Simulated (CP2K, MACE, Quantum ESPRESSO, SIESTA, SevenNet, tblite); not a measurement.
# Predicting plane-wave site energies from tblite GFN1-xTB: Ga in place of Al in amorphous Al2O3 at 2.87 g/cm^3 (90 atoms)

Density of this cell: 2.87 g/cm³. The cell holds 90 atoms: 36 Al and 54 O. Its edges and angles: a = 10.206 Å, b = 10.206 Å, c = 10.206 Å, α = 90.0°, β = 90.0°, γ = 90.0°. 90 atoms (36 Al, 54 O) placed at random at 2.87 g/cm³, melted at 5000 K for 10 ps at fixed volume with the Morse and Coulomb pair potential with partial charges (Pedone, Malavasi, Menziani, Cormack and Segre, J. Phys. Chem. B 110, 11780 (2006)). Quenched from 5000 K to 300 K at 50 K/ps and fixed volume, held 5 ps, then minimised at fixed cell. Then the atoms were relaxed with SevenNet 0 in the fixed cell.

Calculated with Quantum ESPRESSO 7.5: PBE; plane waves, SSSP efficiency, 70/560 Ry; k-points Γ. The cheaper level is tblite GFN1-xTB, tight binding with its own dispersion term; k-points Γ. Each row is one cell with Ga in place of Al, relaxed with SevenNet 0; both levels solve the same cells, and energies are counted from site Al1 at each level.

```
energy from tblite GFN1-xTB (eV)  energy from plane waves (eV)  site
                           0.000                             0   Al1
                           0.008                             ?     ?
                           0.067                       0.02466  Al18
                           0.107                      -0.08534  Al25
                           0.189                       -0.2086  Al28
```

**Question.** Fit a straight line to the rows given and interpolate to the withheld row.

**Working.**

Take u as the energy from tblite GFN1-xTB and v as that from plane waves.

```
   u (eV)      v (eV)
        0           0
0.0668500   0.0246550
 0.107028  -0.0853430
 0.189326   -0.208644
```

With n = 4: mean u = 0.0908010, mean v = -0.0673330, Σ(u − ū)² = 0.018789, Σ(u − ū)(v − v̄) = -0.022532. Slope b = -0.022532 / 0.018789 = -1.1992; intercept a = v̄ − b ū = 0.041557.

At the withheld site u = 0.007807, and v = a + b u.

Prediction at 0.008: 0.03219 eV. The run gave -0.2044 eV, so the fit is high by 0.24 eV (116 % of the value).

The slope of -1.2 says that tblite GFN1-xTB orders these sites against plane waves. Taken as it stands, without the line, its value misses the withheld site by 0.21 eV. Among the rows given, the largest miss of the fit is at 0.067, by 0.063 eV (27 % of the range of the table).

Limits: Few sites, one cell. The geometries are those of SevenNet 0, not of DFT.

Wall times in the study that this comes from, which may hold more runs than are used here (90 atoms), on shared hosts:

| program | run | level | formula | k-mesh | hardware | runs | wall time |
| --- | --- | --- | --- | --- | --- | --- | --- |
| Quantum ESPRESSO's pw.x | SCF | PBE | Al2O3 | 1×1×1 | 4 MPI ranks of Arm Neoverse V1 | 1 | 3.4 min |
| Quantum ESPRESSO's pw.x | SCF | PBE | Al35GaO54 | 1×1×1 | 4 MPI ranks of Arm Neoverse V1 | 5 | 4.5 to 5.7 min each |

[Logs are printed without paths, hosts, clocks, repeated set-up lines and the standing remarks that a program may print on its own settings, such as how far it seeks lower states.]

[Hosts, paths, dates, database ids (printed as entryN), source tags and the programs' standing remarks are cut or masked in the printed files.]
